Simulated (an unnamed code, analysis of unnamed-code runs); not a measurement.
# Local vibrational mode of the Li vacancy with H in LiTaO3 (PBE)

Subject: Li vacancy with H in LiTaO3. Wanted: its local vibrational mode, in one set-up (PBE, 80-site cell, PBE lattice, 420 eV, k: the single point 1/4 1/4 1/4, anharmonic cut along the mode). The model is a cell of 80 host atoms with 1 Li taken out and 1 H put in. The frequencies come from force constants among the defect atom and its neighbours, with the masses of the isotopes named.

What was measured. O-H stretch, 1H: 3475 cm⁻¹, by FT-IR absorption (“Optical Properties of Mg, Fe, Co-Doped Near-Stoichiometric LiTaO3 Single Crystals”, 2012, pmc:5448910). The calculation is set beside it at the end.

Calculated with the unnamed code; plane-wave PAW DFT, PBE; relaxation of all atoms of a defect supercell.

### Step 1. Set-up

The cell holds 80 atoms: 15 Li, 16 Ta, 48 O and 1 H. Cell: a = 11.049 Å, b = 11.049 Å, c = 11.049 Å, α = 56.1°, β = 56.1°, γ = 56.1°. It derives from LiTaO3 (space group R3c). Nearest the centre at fractional (0.608, 0.608, 0.607): H80 at 1.08 Å, O65 at 2.07 Å, O56 at 2.08 Å, O37 at 2.08 Å, O68 at 2.28 Å, O39 at 2.28 Å, O60 at 2.29 Å, Ta3 at 3.00 Å.

The host's primitive cell comes from a first run (plane-wave PAW DFT, PBE; relaxation of the host's cell and atoms): vectors of 5.525, 5.525 and 5.525 Å. That is 10.83 Å³ an atom, 2.5 % over the diffraction cell's volume. The supercell is built on it.

### Step 2. Relaxation, charge 0

Every later number rests on the structure around the defect, so the atoms are relaxed at the host's lattice first.

The input, relax/input.yaml:

```yaml
relax:
  f_tol: 0.01
  max_steps: 80
  random_displacement: { amplitude: 0.02, seed: 925 }
crystal:
  lattice:
    - [5.19154989, 2.99734269, 9.28150887]
    - [-5.19154989, 2.99734269, 9.28150887]
    - [0.0, -5.99468548, 9.28150883]
  atoms:
    - { symbol: Li, position: [0.358739675, 0.358739675, 0.358739675] }
    - { symbol: Li, position: [0.108739675, 0.108739675, 0.108739675] }
    - { symbol: Ta, position: [0.499806677, 0.499806677, 0.499806677] }
    - { symbol: Ta, position: [0.249806677, 0.249806677, 0.249806677] }
    - { symbol: O, position: [0.136613302, 0.318760619, 0.440529728] }
    - { symbol: O, position: [0.318760619, 0.440529728, 0.136613302] }
    - { symbol: O, position: [0.440529728, 0.136613302, 0.318760619] }
    - { symbol: O, position: [0.190529728, 0.068760619, 0.386613302] }
    - { symbol: O, position: [0.386613302, 0.190529728, 0.068760619] }
    - { symbol: O, position: [0.068760619, 0.386613302, 0.190529728] }
    - { symbol: Li, position: [0.358739675, 0.358739675, 0.858739675] }
    - { symbol: Li, position: [0.108739675, 0.108739675, 0.608739675] }
    - { symbol: Ta, position: [0.499806677, 0.499806677, 0.999806677] }
    - { symbol: Ta, position: [0.249806677, 0.249806677, 0.749806677] }
    - { symbol: O, position: [0.136613302, 0.318760619, 0.940529728] }
    - { symbol: O, position: [0.318760619, 0.440529728, 0.636613302] }
    - { symbol: O, position: [0.440529728, 0.136613302, 0.818760619] }
    - { symbol: O, position: [0.190529728, 0.068760619, 0.886613302] }
    - { symbol: O, position: [0.386613302, 0.190529728, 0.568760619] }
    - { symbol: O, position: [0.068760619, 0.386613302, 0.690529728] }
    - { symbol: Li, position: [0.358739675, 0.858739675, 0.358739675] }
    - { symbol: Li, position: [0.108739675, 0.608739675, 0.108739675] }
    - { symbol: Ta, position: [0.499806677, 0.999806677, 0.499806677] }
    - { symbol: Ta, position: [0.249806677, 0.749806677, 0.249806677] }
    - { symbol: O, position: [0.136613302, 0.818760619, 0.440529728] }
    - { symbol: O, position: [0.318760619, 0.940529728, 0.136613302] }
    - { symbol: O, position: [0.440529728, 0.636613302, 0.318760619] }
    - { symbol: O, position: [0.190529728, 0.568760619, 0.386613302] }
    - { symbol: O, position: [0.386613302, 0.690529728, 0.068760619] }
    - { symbol: O, position: [0.068760619, 0.886613302, 0.190529728] }
    - { symbol: Li, position: [0.358739675, 0.858739675, 0.858739675] }
    - { symbol: Li, position: [0.108739675, 0.608739675, 0.608739675] }
    - { symbol: Ta, position: [0.499806677, 0.999806677, 0.999806677] }
    - { symbol: Ta, position: [0.249806677, 0.749806677, 0.749806677] }
    - { symbol: O, position: [0.136613302, 0.818760619, 0.940529728] }
    - { symbol: O, position: [0.318760619, 0.940529728, 0.636613302] }
    - { symbol: O, position: [0.440529728, 0.636613302, 0.818760619] }
    - { symbol: O, position: [0.190529728, 0.568760619, 0.886613302] }
    - { symbol: O, position: [0.386613302, 0.690529728, 0.568760619] }
    - { symbol: O, position: [0.068760619, 0.886613302, 0.690529728] }
    - { symbol: Li, position: [0.858739675, 0.358739675, 0.358739675] }
    - { symbol: Li, position: [0.608739675, 0.108739675, 0.108739675] }
    - { symbol: Ta, position: [0.999806677, 0.499806677, 0.499806677] }
    - { symbol: Ta, position: [0.749806677, 0.249806677, 0.249806677] }
    - { symbol: O, position: [0.636613302, 0.318760619, 0.440529728] }
    - { symbol: O, position: [0.818760619, 0.440529728, 0.136613302] }
    - { symbol: O, position: [0.940529728, 0.136613302, 0.318760619] }
    - { symbol: O, position: [0.690529728, 0.068760619, 0.386613302] }
    - { symbol: O, position: [0.886613302, 0.190529728, 0.068760619] }
    - { symbol: O, position: [0.568760619, 0.386613302, 0.190529728] }
    - { symbol: Li, position: [0.858739675, 0.358739675, 0.858739675] }
    - { symbol: Li, position: [0.608739675, 0.108739675, 0.608739675] }
    - { symbol: Ta, position: [0.999806677, 0.499806677, 0.999806677] }
    - { symbol: Ta, position: [0.749806677, 0.249806677, 0.749806677] }
    - { symbol: O, position: [0.636613302, 0.318760619, 0.940529728] }
    - { symbol: O, position: [0.818760619, 0.440529728, 0.636613302] }
    - { symbol: O, position: [0.940529728, 0.136613302, 0.818760619] }
    - { symbol: O, position: [0.690529728, 0.068760619, 0.886613302] }
    - { symbol: O, position: [0.886613302, 0.190529728, 0.568760619] }
    - { symbol: O, position: [0.568760619, 0.386613302, 0.690529728] }
    - { symbol: Li, position: [0.858739675, 0.858739675, 0.358739675] }
    - { symbol: Li, position: [0.608739675, 0.608739675, 0.108739675] }
    - { symbol: Ta, position: [0.999806677, 0.999806677, 0.499806677] }
    - { symbol: Ta, position: [0.749806677, 0.749806677, 0.249806677] }
    - { symbol: O, position: [0.636613302, 0.818760619, 0.440529728] }
    - { symbol: O, position: [0.818760619, 0.940529728, 0.136613302] }
    - { symbol: O, position: [0.940529728, 0.636613302, 0.318760619] }
    - { symbol: O, position: [0.690529728, 0.568760619, 0.386613302] }
    - { symbol: O, position: [0.886613302, 0.690529728, 0.068760619] }
    - { symbol: O, position: [0.568760619, 0.886613302, 0.190529728] }
    - { symbol: Li, position: [0.858739675, 0.858739675, 0.858739675] }
    - { symbol: Ta, position: [0.999806677, 0.999806677, 0.999806677] }
    - { symbol: Ta, position: [0.749806677, 0.749806677, 0.749806677] }
    - { symbol: O, position: [0.636613302, 0.818760619, 0.940529728] }
    - { symbol: O, position: [0.818760619, 0.940529728, 0.636613302] }
    - { symbol: O, position: [0.940529728, 0.636613302, 0.818760619] }
    - { symbol: O, position: [0.690529728, 0.568760619, 0.886613302] }
    - { symbol: O, position: [0.886613302, 0.690529728, 0.568760619] }
    - { symbol: O, position: [0.568760619, 0.886613302, 0.690529728] }
    - { symbol: H, position: [0.522608728, 0.623428302, 0.717613619] }
basis:
  ecutwfc: 420
  xc_grid: 2
hamiltonian:
  xc: pbe
kpoints:
  mp_grid: { grid: [1, 1, 1], shift: [0.25, 0.25, 0.25] }
scf:
  occupations: { method: fermi_dirac, width: 0.01 }
  max_iter: 120
output:
  forces: true
checkpoint:
  write: "../relax.run"
  compress: false
  write_wavefunctions: true
  write_every: 100000
```

Launch:

```sh
$ dft run input.yaml --threads 2 --pin off --max-ram 4710MiB --backend cpu --events-out ev --progress --plain --runs-dir out
```

Numbers of over 12 decimals in the logs are rounded to 6 here.

What it wrote:

```text
[... repeated set-up lines and file paths are left out, and long positions are rounded to six places ...]
Engine: dft, aarch64-unknown-linux-gnu
Pseudopotentials: kind: paw
Pseudopotential: Li, paw, valence charge 3, recommended cutoff 420 eV (normal), Li.paw
Pseudopotential: Ta, paw, valence charge 13, recommended cutoff 420 eV (normal), Ta.paw
Pseudopotential: O, paw, valence charge 6, recommended cutoff 420 eV (normal), O.paw
Pseudopotential: H, paw, valence charge 1, recommended cutoff 420 eV (normal), H.paw
Functional definition: PBE
  parameter kappa = 0.804
  parameter beta = 0.066725
  exchange = pbe_x(kappa = kappa, mu = beta*pi^2/3)
  correlation = pbe_c(beta = beta)
Crystal: 80 atoms, lattice volume = 866.569 Å³
Basis set: ecut = 420 eV, 16993 PW (Γ), exchange–correlation on 150×150×150 points (8 copies of the dense FFT grid, shifted against one another)
Bands: 351, of which v1, the nominal top of the filled ones, is band 271 counted from 1 (270 counted from 0)
Symmetry: 1 space group operations
k-points: 1
Non-local potential: Li, projectors of the file, l = 0: 3, l = 1: 2, l = 2: 1
Non-local potential: Ta, projectors of the file, l = 0: 3, l = 1: 2, l = 2: 2, l = 3: 1
Non-local potential: O, projectors of the file, l = 0: 2, l = 1: 2, l = 2: 1
Non-local potential: H, projectors of the file, l = 0: 2, l = 1: 1
PAW form: soft (Blöchl's): semilocal exchange-correlation on the pseudo side does not see the compensation charge
PAW one-centre angular grid: Li, 110 points (default); XC on 64 Gauss nodes
PAW one-centre angular grid: Ta, 590 points (default); XC on 64 Gauss nodes
PAW one-centre angular grid: O, 110 points (default); XC on 64 Gauss nodes
PAW one-centre angular grid: H, 110 points (default); XC on 64 Gauss nodes
Initial density: superposition of atomic densities (neutral atoms: chi_scale 0, normalization atom), corrected by the library's trained network
Initial wavefunctions: pseudopotential atomic-orbital guess
Functional: x = pbe(κ = 0.804, μ = 0.219515), c = pbe(β = 0.066725)
SCF iter   1: F=—  HF=-189333.830988 eV  |F-HF|=—  |Δ(HF+E_count)|=         —  Δρ=1.82e-3  dr2=1.97e-2  ethr=1.77e-3  ⟨swp⟩=6.0  Hψ=1318  notcnv=0  defer=62
preconditioner: auto → Resta (q_TF=auto, 2.523 Å⁻¹)  ε∞=5.0  [insulator: Δε(μ)=3.535 eV  Ē_g=12.349 eV  σ=0.010 eV  W_gap=1.00  n_scr=234 (ndim 8)  ℏωp=24.7 eV  f_vac=0.022  D(μ)=0.00/eV (n_scr^D=0)  ε∞_Penn≈5.0]
SCF iter   2: F=—  HF=-189333.835545 eV  |F-HF|=—  |Δ(HF+E_count)|=   4.56e-3  Δρ=9.62e-4  dr2=4.41e-3  ethr=3.63e-6  ⟨swp⟩=3.0  Hψ=682  notcnv=0  defer=75
SCF iter   3: F=—  HF=-189333.840549 eV  |F-HF|=—  |Δ(HF+E_count)|=   5.00e-3  Δρ=4.30e-4  dr2=1.46e-3  ethr=8.14e-7  ⟨swp⟩=2.0  Hψ=473  notcnv=0  defer=75
SCF iter   4: F=—  HF=-189333.841039 eV  |F-HF|=—  |Δ(HF+E_count)|=   4.90e-4  Δρ=1.10e-4  dr2=1.10e-4  ethr=2.70e-7  ⟨swp⟩=2.0  Hψ=468  notcnv=0  defer=75
SCF iter   5: F=—  HF=-189333.841088 eV  |F-HF|=—  |Δ(HF+E_count)|=   4.89e-5  Δρ=5.70e-5  dr2=2.68e-5  ethr=2.04e-8  ⟨swp⟩=3.0  Hψ=469  notcnv=0  defer=75
SCF iter   6: F=—  HF=-189333.841092 eV  |F-HF|=—  |Δ(HF+E_count)|=   4.46e-6  Δρ=2.16e-5  dr2=3.68e-6  ethr=4.95e-9  ⟨swp⟩=3.0  Hψ=470  notcnv=0  defer=75
SCF iter   7: F=-189333.841094 eV  HF=-189333.841095 eV  |F-HF|=2.80e-7  |Δ(HF+E_count)|=   2.51e-6  Δρ=1.13e-5  dr2=1.05e-6  ethr=4.61e-10  ⟨swp⟩=4.0  Hψ=1041  notcnv=0
SCF 1 converged in 7 iterations: F = -189333.841094 eV  dr2 = 1.05e-6
  greatest PAW one-centre occupation: 1.000 electrons in one spin orbital (limit 2), on the Li atom at site 30 (counted from 0), in its partial waves of l = 0
relax step   1: F+E_penalty+E_count = -189333.84109424 eV  Δ(F+E_penalty+E_count) = +0.000e0 eV  max|allowed force component| = 2.779e0 eV/Å  Δτ_max = 0.0000 Å  (7 SCF iters, dr2 threshold 2.50e-6 eV, accepted)
[... the SCF cycles and remarks between the steps are left out from here to the last step ...]
relax step   2: F+E_penalty+E_count = -189334.72576543 eV  Δ(F+E_penalty+E_count) = -8.847e-1 eV  max|allowed force component| = 1.266e0 eV/Å  Δτ_max = 0.1982 Å  (7 SCF iters, dr2 threshold 1.00e-4 eV, accepted)
relax step   3: F+E_penalty+E_count = -189334.82799120 eV  Δ(F+E_penalty+E_count) = -1.022e-1 eV  max|allowed force component| = 6.957e-1 eV/Å  Δτ_max = 0.0841 Å  (5 SCF iters, dr2 threshold 1.00e-4 eV, accepted)
relax step   4: F+E_penalty+E_count = -189334.88433806 eV  Δ(F+E_penalty+E_count) = -5.635e-2 eV  max|allowed force component| = 2.456e-1 eV/Å  Δτ_max = 0.2000 Å  (6 SCF iters, dr2 threshold 1.00e-4 eV, accepted)
relax step   5: F+E_penalty+E_count = -189334.90661372 eV  Δ(F+E_penalty+E_count) = -2.228e-2 eV  max|allowed force component| = 3.332e-1 eV/Å  Δτ_max = 0.1512 Å  (6 SCF iters, dr2 threshold 7.51e-6 eV, accepted)
relax step   6: F+E_penalty+E_count = -189334.91340949 eV  Δ(F+E_penalty+E_count) = -6.796e-3 eV  max|allowed force component| = 1.745e-1 eV/Å  Δτ_max = 0.0429 Å  (5 SCF iters, dr2 threshold 1.38e-5 eV, accepted)
relax step   7: F+E_penalty+E_count = -189334.89600757 eV  Δ(F+E_penalty+E_count) = +1.740e-2 eV  max|allowed force component| = 2.270e-1 eV/Å  Δτ_max = 0.0377 Å  (7 SCF iters, dr2 threshold 8.35e-6 eV, rejected (line search))
relax step   8: F+E_penalty+E_count = -189334.91717492 eV  Δ(F+E_penalty+E_count) = -3.765e-3 eV  max|allowed force component| = 3.901e-2 eV/Å  Δτ_max = 0.0188 Å  (8 SCF iters, accepted)
relax step   9: F+E_penalty+E_count = -189334.91739428 eV  Δ(F+E_penalty+E_count) = -2.194e-4 eV  max|allowed force component| = 1.880e-2 eV/Å  Δτ_max = 0.0158 Å  (7 SCF iters, accepted)
relax step  10: F+E_penalty+E_count = -189334.91765517 eV  Δ(F+E_penalty+E_count) = -2.609e-4 eV  max|allowed force component| = 1.219e-2 eV/Å  Δτ_max = 0.0084 Å  (7 SCF iters, accepted)
SCF iter   1: F=—  HF=-189334.917534 eV  |F-HF|=—  |Δ(HF+E_count)|=         —  Δρ=7.53e-5  dr2=3.68e-5  ethr=6.64e-8  ⟨swp⟩=4.0  Hψ=763  notcnv=0  defer=75
SCF iter   2: F=—  HF=-189334.917696 eV  |F-HF|=—  |Δ(HF+E_count)|=   1.62e-4  Δρ=3.98e-5  dr2=9.17e-6  ethr=6.79e-9  ⟨swp⟩=1.0  Hψ=404  notcnv=0  defer=75
SCF iter   3: F=—  HF=-189334.917695 eV  |F-HF|=—  |Δ(HF+E_count)|=   4.41e-7  Δρ=2.01e-5  dr2=3.38e-6  ethr=1.69e-9  ⟨swp⟩=2.0  Hψ=468  notcnv=0  defer=75
SCF iter   4: F=—  HF=-189334.917695 eV  |F-HF|=—  |Δ(HF+E_count)|=   5.24e-7  Δρ=4.24e-6  dr2=1.71e-7  ethr=6.24e-10  ⟨swp⟩=2.0  Hψ=417  notcnv=0  defer=75
SCF iter   5: F=-189334.917695 eV  HF=-189334.917695 eV  |F-HF|=9.66e-9  |Δ(HF+E_count)|=   2.29e-8  Δρ=1.77e-6  dr2=2.63e-8  ethr=1.85e-11  ⟨swp⟩=4.0  Hψ=938  notcnv=0
SCF 11 converged in 5 iterations: F = -189334.917695 eV  dr2 = 2.63e-8
relax step  11: F+E_penalty+E_count = -189334.91769469 eV  Δ(F+E_penalty+E_count) = -3.952e-5 eV  max|allowed force component| = 3.681e-3 eV/Å  Δτ_max = 0.0014 Å  (5 SCF iters, accepted)
NSCF: frozen V_eff on 1 k-points
the band table was solved once a step of the walk had ended and its energy, with any forces and stress, was formed, with the checks that follow a solve (1427 applications of the Hamiltonian). They found nothing against the state; [...]
SCF converged after 5 iterations
Free energy (F): -189334.917695 eV
Harris-Foulkes:  -189334.917695 eV  (|F-HF|=9.66e-9)
Internal energy: -189334.917695 eV  (E = F + TS)
E sigma→0 (E₀):  -189334.917695 eV
Fermi energy:    9.278784 eV
--- Per-component energies (eV) ---
  E_band       = -4861.904712
  E_kinetic    = 14567.254949
  E_local      = -32570.644082  (includes V_loc(G=0)·N_el)
  E_nonlocal   = 2032.736829
  E_hartree    = 11411.969930
  E_xc         = -7202.949392
  E_vxc        = -7995.788904  (∫ρ·V_xc dr)
  E_paw        = -142255.575505  (= ΣΔE_a)
  E_vpaw       = -3719.525133  (= ΣTr[D̂ρ^β])
  E_aug_tail   = 0.119752  (compensation charges beyond the density's cutoff)
  E_ewald      = -35317.830176
  E_smearing   = -0.000000  (= −TS)
  E_closure    = -0.000000  (closes the sum)
  Σ components = -189334.917695   (vs F -189334.917695, Δ=0.00e0)
--- Forces (eV/Å), atoms counted from 1 ---
  atom   1  Li     0.00069113    -0.00056876     0.00054108
  atom   2  Li    -0.00026305    -0.00034865     0.00000270
  [... 10 atoms left out ...]
  atom  13  Ta     0.00368084     0.00134957     0.00006790
  [... 20 atoms left out ...]
  atom  34  Ta     0.00105935     0.00053858     0.00088194
  [... 1 atom left out ...]
  atom  36  O     -0.00072816     0.00111381     0.00022502
  atom  37  O      0.00028087    -0.00086388     0.00029484
  [... 1 atom left out ...]
  atom  39  O     -0.00018470     0.00022543    -0.00049308
  [... 16 atoms left out ...]
  atom  56  O     -0.00019408     0.00148417     0.00026736
  [... 3 atoms left out ...]
  atom  60  O      0.00008572     0.00078353     0.00100078
  [... 4 atoms left out ...]
  atom  65  O      0.00065860    -0.00009794     0.00038614
  [... 2 atoms left out ...]
  atom  68  O     -0.00000248     0.00013583     0.00004059
  [... 11 atoms left out ...]
  atom  80  H      0.00061137     0.00053379     0.00029242
  max |Σ_I F_I| component: 6.43e-5 eV/Å
--- Band table (eV) ---
  k-point 0: bands = ["-59.8375", "-59.7880", "-59.7629", "-59.7189", [... 343 left out ...] "17.4816", "17.4990", "17.5468", "17.5835"]
--- Relaxed structure (11 steps of the walk, 10 accepted, 0 SCFs on fresh bases) ---
  F+E_penalty+E_count = -189334.91769469 eV   max|allowed force component| = 3.681e-3 eV/Å
  atoms:
    - { symbol: Li, position: [0.351825, 0.355261, 0.370062] }
    - { symbol: Li, position: [0.113345, 0.106632, 0.104229] }
    [... 10 atoms left out ...]
    - { symbol: Ta, position: [0.503137, 0.488211, 1.017308] }
    [... 20 atoms left out ...]
    - { symbol: Ta, position: [0.244785, 0.753716, 0.744987] }
    [... 1 atom left out ...]
    - { symbol: O, position: [0.318285, 0.940244, 0.634106] }
    - { symbol: O, position: [0.449564, 0.636587, 0.811594] }
    [... 1 atom left out ...]
    - { symbol: O, position: [0.379417, 0.693109, 0.567513] }
    [... 16 atoms left out ...]
    - { symbol: O, position: [0.824274, 0.432461, 0.641677] }
    [... 3 atoms left out ...]
    - { symbol: O, position: [0.565245, 0.382515, 0.692700] }
    [... 4 atoms left out ...]
    - { symbol: O, position: [0.639039, 0.826617, 0.432305] }
    [... 2 atoms left out ...]
    - { symbol: O, position: [0.691421, 0.565767, 0.381856] }
    [... 11 atoms left out ...]
    - { symbol: H, position: [0.544060, 0.627527, 0.718604] }
```

It took 5.5 min on 2 threads of Arm Neoverse V1, shared host; peak memory 2 GiB; 11 min of CPU time.

The steps of the relaxation:

```
step  energy less that of the first step (eV)  largest force component (eV/Å)
   1                                   0.0000                          2.7793
   2                                  -0.8847                          1.2662
   3                                  -0.9869                          0.6957
   4                                  -1.0432                          0.2456
   5                                  -1.0655                          0.3332
   6                                  -1.0723                          0.1745
   7                                  -1.0549                          0.2270
   8                                  -1.0761                          0.0390
   9                                  -1.0763                          0.0188
  10                                  -1.0766                          0.0122
  11                                  -1.0766                          0.0037
```

Relaxation step 7 was tried and not accepted.

The atoms that moved most (Å, from the sites as typed, ahead of the random displacement):

```
atom      dx      dy      dz  length
 H80   0.092   0.071   0.246   0.272
Ta13   0.079  -0.129   0.086   0.174
Li62  -0.013   0.002   0.118   0.118
 Li1  -0.016  -0.099   0.008   0.100
 O37   0.049   0.070   0.017   0.087
 O65  -0.027   0.080   0.019   0.087
 O56   0.072  -0.038   0.023   0.085
Ta34  -0.045   0.026  -0.055   0.076
```

The atoms nearest to the centre after the run:

```
atom  distance (Å)
 H80         1.102
 O37         2.006
 O56         2.154
 O65         2.159
 O60         2.346
 O68         2.350
 O39         2.360
 Ta3         2.993
Ta64         3.023
Ta54         3.041
```

Neighbours of the added atoms: H80: O37 0.98, O56 2.57, Ta13 2.63 Å.

This step gave:

```
free energy : -189334.9177 eV
```

The relaxation ends 13 meV an atom lower than the displaced start, with a largest force component of 0.0037 eV/Å.

(Continued in part 2 of 2.)

[Logs are printed without paths, hosts, clocks, repeated set-up lines and the standing remarks that a program may print on its own settings, such as how far it seeks lower states.]

[Hosts, paths, dates, database ids (printed as entryN), source tags and the programs' standing remarks are cut or masked in the printed files.]

[For some hosts the program warned that the k-mesh of the response run may be too coarse for force constants and the static dielectric constant; such warnings are not shown here.]
